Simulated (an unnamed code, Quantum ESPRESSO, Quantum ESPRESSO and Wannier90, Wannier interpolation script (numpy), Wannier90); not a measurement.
# AlFe3: intrinsic Hall effects

How large a transverse current does the Berry curvature of AlFe3 drive, and how does it follow the filling?

Method: PBE, plane waves, spinors with spin–orbit coupling; Wannier interpolation, in Quantum ESPRESSO and Wannier90.

This is a report of a sequence of runs, with most program output left out.

## (1) The structure

It takes space group Fm-3m (No. 225, cubic). Conventional cell: a = 5.774 Å, b = 5.774 Å, c = 5.774 Å, α = 90.00°, β = 90.00°, γ = 90.00°. Al has 8 Fe at 2.50 Å nearest. Nearest to Fe lie 8 Fe at 2.50 Å. Nearest to Fe lie 4 Al at 2.50 Å and 4 Fe at 2.50 Å. Farther neighbours are not listed.

As a file:

```cif
data_structure
_symmetry_space_group_name_H-M 'Fm-3m'
_symmetry_Int_Tables_number 225
_cell_length_a 5.7743
_cell_length_b 5.7743
_cell_length_c 5.7743
_cell_angle_alpha 90.000
_cell_angle_beta 90.000
_cell_angle_gamma 90.000
_cell_volume 192.53
loop_
_atom_site_label
_atom_site_type_symbol
_atom_site_symmetry_multiplicity
_atom_site_Wyckoff_symbol
_atom_site_fract_x
_atom_site_fract_y
_atom_site_fract_z
_atom_site_occupancy
Al1 Al 4 a 0.00000 0.00000 0.00000 1
Fe1 Fe 4 b 0.50000 0.00000 0.00000 1
Fe2 Fe 8 c 0.25000 0.75000 0.75000 1
```

The cell is taken from the Materials Project. The cell comes from a database of computed structures and need not be a phase that has been made.

## (2) The state with spin–orbit coupling

Anomalous and spin Hall currents need spin–orbit coupling here, so the states are spinors from the start. The run fixes the density and the energy scale for the windows of the Wannier step. With the coupling on, the direction of the moments lowers the symmetry and decides which components may be finite.

Starting order: parallel moments, majority spin along (0.00, 0.00, 1.00).

File scf.in:

```
&control
  calculation = 'scf', prefix = 'w', outdir = './tmp', pseudo_dir = './pseudo'
/
&system
  ibrav = 0, nat = 4, ntyp = 2
  ecutwfc = 77
  occupations = 'smearing', smearing = 'fd', degauss = 0.003675
  nbnd = 89
  noncolin = .true., lspinorb = .true.
  starting_magnetization(2) = 0.262, angle1(2) = 0.0000, angle2(2) = 0.0000
/
&electrons
  conv_thr = 1e-09, mixing_beta = 0.4, mixing_mode = 'plain', electron_maxstep = 100
/
CELL_PARAMETERS angstrom
 0.00000000 2.88714215 2.88714215
 2.88714215 0.00000000 2.88714215
 2.88714215 2.88714215 0.00000000
ATOMIC_SPECIES
 Al 1.0 Al.upf
 Fe 1.0 Fe.upf
ATOMIC_POSITIONS crystal
 Al 0.00000000 0.00000000 0.00000000
 Fe 0.50000000 0.50000000 0.50000000
 Fe 0.25000000 0.25000000 0.25000000
 Fe 0.75000000 0.75000000 0.75000000
K_POINTS automatic
 6 6 6 0 0 0
```

Run with:

```
$ OMP_NUM_THREADS=1 mpirun -n 16 pw.x -nk 8 -in scf.in > scf.out
```

It took 31 s on 16 MPI ranks of Intel Xeon 6975P-C (Granite Rapids), shared host; 7.9 min of CPU time.

This step gave:

* Fermi energy: 15.84 eV
* magnetization: 0, 0, 6.42 μB
* absolute magnetization: 7.18 μB

Spin moment in the sphere by atom:

| atom | x (μB) | y (μB) | z (μB) | size |
| --- | --- | --- | --- | --- |
| Al1 | 0.00 | 0.00 | -0.10 | 0.10 |
| Fe2 | 0.00 | 0.00 | 2.47 | 2.47 |
| Fe3 | 0.00 | 0.00 | 2.14 | 2.14 |
| Fe4 | 0.00 | 0.00 | 2.14 | 2.14 |

The run ends ferromagnetic, in the typed pattern.

## (3) States along a path

A path that lies mostly off the mesh serves as the test of the interpolation.

File bands.in:

```
&control
  calculation = 'bands', prefix = 'w', outdir = './tmp', pseudo_dir = './pseudo', verbosity = 'low'
/
&system
  ibrav = 0, nat = 4, ntyp = 2
  ecutwfc = 77
  occupations = 'smearing', smearing = 'fd', degauss = 0.003675
  nbnd = 89
  noncolin = .true., lspinorb = .true.
  starting_magnetization(2) = 0.262, angle1(2) = 0.0000, angle2(2) = 0.0000
/
&electrons
  conv_thr = 1e-09, mixing_beta = 0.4, mixing_mode = 'plain', electron_maxstep = 100, diago_full_acc = .true.
/
CELL_PARAMETERS angstrom
 0.00000000 2.88714215 2.88714215
 2.88714215 0.00000000 2.88714215
 2.88714215 2.88714215 0.00000000
ATOMIC_SPECIES
 Al 1.0 Al.upf
 Fe 1.0 Fe.upf
ATOMIC_POSITIONS crystal
 Al 0.00000000 0.00000000 0.00000000
 Fe 0.50000000 0.50000000 0.50000000
 Fe 0.25000000 0.25000000 0.25000000
 Fe 0.75000000 0.75000000 0.75000000
K_POINTS crystal_b
6
 0.00000000 0.00000000 0.00000000 10
 0.50000000 0.00000000 0.50000000 10
 0.62500000 0.25000000 0.62500000 10
 0.37500000 0.37500000 0.75000000 10
 0.00000000 0.00000000 0.00000000 10
 0.50000000 0.50000000 0.50000000 10
```

Run with:

```
$ OMP_NUM_THREADS=1 mpirun -n 16 pw.x -nk 8 -in bands.in > bands.out
```

Wall time 30 s (16 MPI ranks).

## (4) Non-self-consistent run

This interface needs every point of a uniform mesh, without symmetry, and many empty states for the outer window.

File nscf.in:

```
&control
  calculation = 'nscf', prefix = 'w', outdir = './tmp', pseudo_dir = './pseudo', verbosity = 'low'
/
&system
  ibrav = 0, nat = 4, ntyp = 2
  ecutwfc = 77
  occupations = 'smearing', smearing = 'fd', degauss = 0.003675
  nbnd = 150
  noncolin = .true., lspinorb = .true.
  starting_magnetization(2) = 0.262, angle1(2) = 0.0000, angle2(2) = 0.0000
  nosym = .true., noinv = .true.
/
&electrons
  conv_thr = 1e-09, mixing_beta = 0.4, mixing_mode = 'plain', electron_maxstep = 100, diago_full_acc = .true.
/
CELL_PARAMETERS angstrom
 0.00000000 2.88714215 2.88714215
 2.88714215 0.00000000 2.88714215
 2.88714215 2.88714215 0.00000000
ATOMIC_SPECIES
 Al 1.0 Al.upf
 Fe 1.0 Fe.upf
ATOMIC_POSITIONS crystal
 Al 0.00000000 0.00000000 0.00000000
 Fe 0.50000000 0.50000000 0.50000000
 Fe 0.25000000 0.25000000 0.25000000
 Fe 0.75000000 0.75000000 0.75000000
K_POINTS crystal
64
 0.0000000000 0.0000000000 0.0000000000 0.01562500
 0.0000000000 0.0000000000 0.2500000000 0.01562500
 0.0000000000 0.0000000000 0.5000000000 0.01562500
 ... (the rest of the uniform mesh)
```

Run with:

```
$ OMP_NUM_THREADS=1 mpirun -n 16 pw.x -nk 8 -in nscf.in > nscf.out
```

It took 60 s on 16 MPI ranks.

## (5) Overlaps, projections and spin matrices

Overlaps between neighbouring points give spreads and the position operator; the spin matrices serve the spin current.

File pw2wan.in:

```
&inputpp
  outdir = './tmp', prefix = 'w', seedname = 'w'
  write_mmn = .true., write_amn = .true., write_spn = .true., spn_formatted = .true.
/
```

Run with:

```
$ OMP_NUM_THREADS=1 mpirun -n 16 pw2wannier90.x -in pw2wan.in > pw2wannier90.out
```

The job ended after 19 s (16 MPI ranks).

## (6) Wannier90

The subspace is chosen for smoothness across the zone with the frozen states kept; with no localisation steps the functions are the projections of the trial orbitals on that subspace.

File w.win:

```
num_wann = 62
num_bands = 126
exclude_bands = 1-24
dis_win_max = 59.04
dis_froz_max = 18.84
dis_num_iter = 40
dis_conv_tol = 1e-7
dis_mix_ratio = 0.8
num_iter = 0
conv_tol = 1e-6
conv_window = 4
num_print_cycles = 50
guiding_centres = true
spinors = true
spn_formatted = true
write_u_matrices = true
begin projections
f=0.000000,0.000000,0.000000:s;p
f=0.500000,0.500000,0.500000:s;p;d
f=0.250000,0.250000,0.250000:s;p;d
f=0.750000,0.750000,0.750000:s;p;d
end projections
begin unit_cell_cart
ang
 0.00000000 2.88714215 2.88714215
 2.88714215 0.00000000 2.88714215
 2.88714215 2.88714215 0.00000000
end unit_cell_cart
begin atoms_frac
Al 0.00000000 0.00000000 0.00000000
Fe 0.50000000 0.50000000 0.50000000
Fe 0.25000000 0.25000000 0.25000000
Fe 0.75000000 0.75000000 0.75000000
end atoms_frac
mp_grid = 4 4 4
begin kpoints
 0.0000000000 0.0000000000 0.0000000000
 0.0000000000 0.0000000000 0.2500000000
 0.0000000000 0.0000000000 0.5000000000
 ... (the rest of the uniform mesh)
end kpoints
```

Run with:

```
$ OMP_NUM_THREADS=1 mpirun -n 16 wannier90.x w > wannier90.out
```

Wannier90's subspace iteration was stopped at its cap, which is common practice; the check of the interpolation is the first test of the model.

Numbers from this step:

| Quantity | Value |
| --- | --- |
| gauge-invariant spread | 38.83 Å² |
| diagonal spread | 7.49e-4 Å² |
| off-diagonal spread | 31.46 Å² |
| total spread | 70.29 Å² |

## (7) Check of the interpolation

Before any sum the model is held against the path.

File w.win:

```
(the same file with)
geninterp = true
```

Run with:

```
$ OMP_NUM_THREADS=1 postw90.x w > geninterp.out
```

Wannier model against the run's bands. The electronic bands at the labelled points (eV, zero at the Fermi level; # counts the bands kept):

```csv
point,#24,#25,#26,#27,#28,#29,#30,#31
Γ,-0.88,0.94,0.96,0.99,1.66,1.66,1.78,1.78
halfway,-0.85,0.30,0.30,0.68,1.30,1.59,1.64,1.83
X,-0.91,-0.72,-0.72,-0.21,0.01,0.02,0.45,0.93
halfway,-0.72,-0.67,-0.28,-0.20,-0.13,-0.06,0.72,0.74
U,-0.66,-0.57,-0.45,-0.15,-0.04,0.37,0.57,1.16
halfway,-0.53,-0.41,-0.36,-0.32,0.28,0.29,0.32,1.28
K,-0.66,-0.57,-0.45,-0.15,-0.04,0.37,0.57,1.14
halfway,-0.70,0.08,0.36,0.49,1.52,1.52,1.58,1.59
Γ,-0.88,0.94,0.96,0.99,1.66,1.66,1.78,1.78
halfway,-0.82,0.41,0.48,0.49,1.41,1.60,1.61,1.72
L,-0.92,-0.48,-0.25,-0.07,-0.05,1.40,1.40,1.68
```

The same for DFT:

```csv
point,#24,#25,#26,#27,#28,#29,#30,#31
Γ,-0.88,0.94,0.96,0.99,1.66,1.66,1.78,1.78
X,-0.91,-0.72,-0.72,-0.21,0.01,0.02,0.45,0.93
U,-0.66,-0.57,-0.45,-0.16,-0.07,0.36,0.68,1.16
K,-0.67,-0.57,-0.45,-0.16,-0.06,0.36,0.68,1.14
Γ,-0.88,0.94,0.96,0.99,1.66,1.66,1.78,1.78
L,-0.92,-0.48,-0.25,-0.07,-0.05,1.40,1.40,1.68
```

Read from the output:

| Quantity | Value |
| --- | --- |
| miss along the path near the Fermi energy, r.m.s. | 0.012 eV |
| miss along the path near the Fermi energy, largest | 0.1037 eV |

## (8) Hall conductivity by postw90

postw90 sums the same curvature point by point at zero temperature, here on a coarse mesh as a check of size and sign.

File w.win:

```
(the same file with)
berry = true
berry_task = ahc
berry_kmesh = 24 24 24
berry_curv_adpt_kmesh = 3
berry_curv_adpt_kmesh_thresh = 100
fermi_energy_min = 14.8445
fermi_energy_max = 16.8445
fermi_energy_step = 0.1
```

Run with:

```
$ OMP_NUM_THREADS=1 mpirun -n 16 postw90.x w > ahc.out
```

T = 0 K, mesh [24, 24, 24]. Table of anomalous Hall conductivity by shift of the Fermi energy, zero at the Fermi energy typed for the model:

```
shift of the Fermi energy (eV)  yz = zx (S/cm)  xy (S/cm)
                        -1.000             1.9       -2.5
                        -0.900             2.8       -156
                        -0.800               3       -467
                        -0.700            11.2       -808
                        -0.600            18.7      -1270
                        -0.500             5.5       -761
                        -0.400            12.7       -784
                        -0.300            -6.1       -349
                        -0.200            -1.8       -360
                        -0.100            -9.2       -919
                         0.000            -1.9       -251
                         0.100            -0.8       -126
                         0.200             1.2      -56.4
                         0.300            -5.2        -59
                         0.400            -1.8      -57.1
                         0.500              -1      -77.4
                         0.600            -1.7       -151
                         0.700            -2.4      -22.4
                         0.800            -1.4      -12.9
                         0.900              -1      -48.4
                         1.000            -0.8      -76.4
```

The scan is centred on the Fermi energy typed for the model. At zero temperature and on this coarse mesh it is a rough check: at zero shift it gives (-2, -2, -251) S/cm, and the dense sum at 300 K, made further on, gives (0, 0, -651) at a Fermi energy moved by -29 meV. The two lie far apart, so the check confirms nothing.

(Continued in part 2 of 2.)

[Logs and program files are shortened in this print: banners, set-up blocks, solver, clock and traceback lines can be left out without a mark of their own.]

[Logs are printed without paths, hosts, clocks, repeated set-up lines and the standing remarks that a program may print on its own settings, such as how far it seeks lower states.]

[Hosts, paths, dates, database ids (printed as entryN), source tags and the programs' standing remarks are cut or masked in the printed files.]

[Where a cell is said to come from a database of computed structures, the database is the Materials Project.]

[Lattice constants of own cells that a recipe calls measured were typed without a cited source.]

[This study's Quantum ESPRESSO runs used version 7.5.]
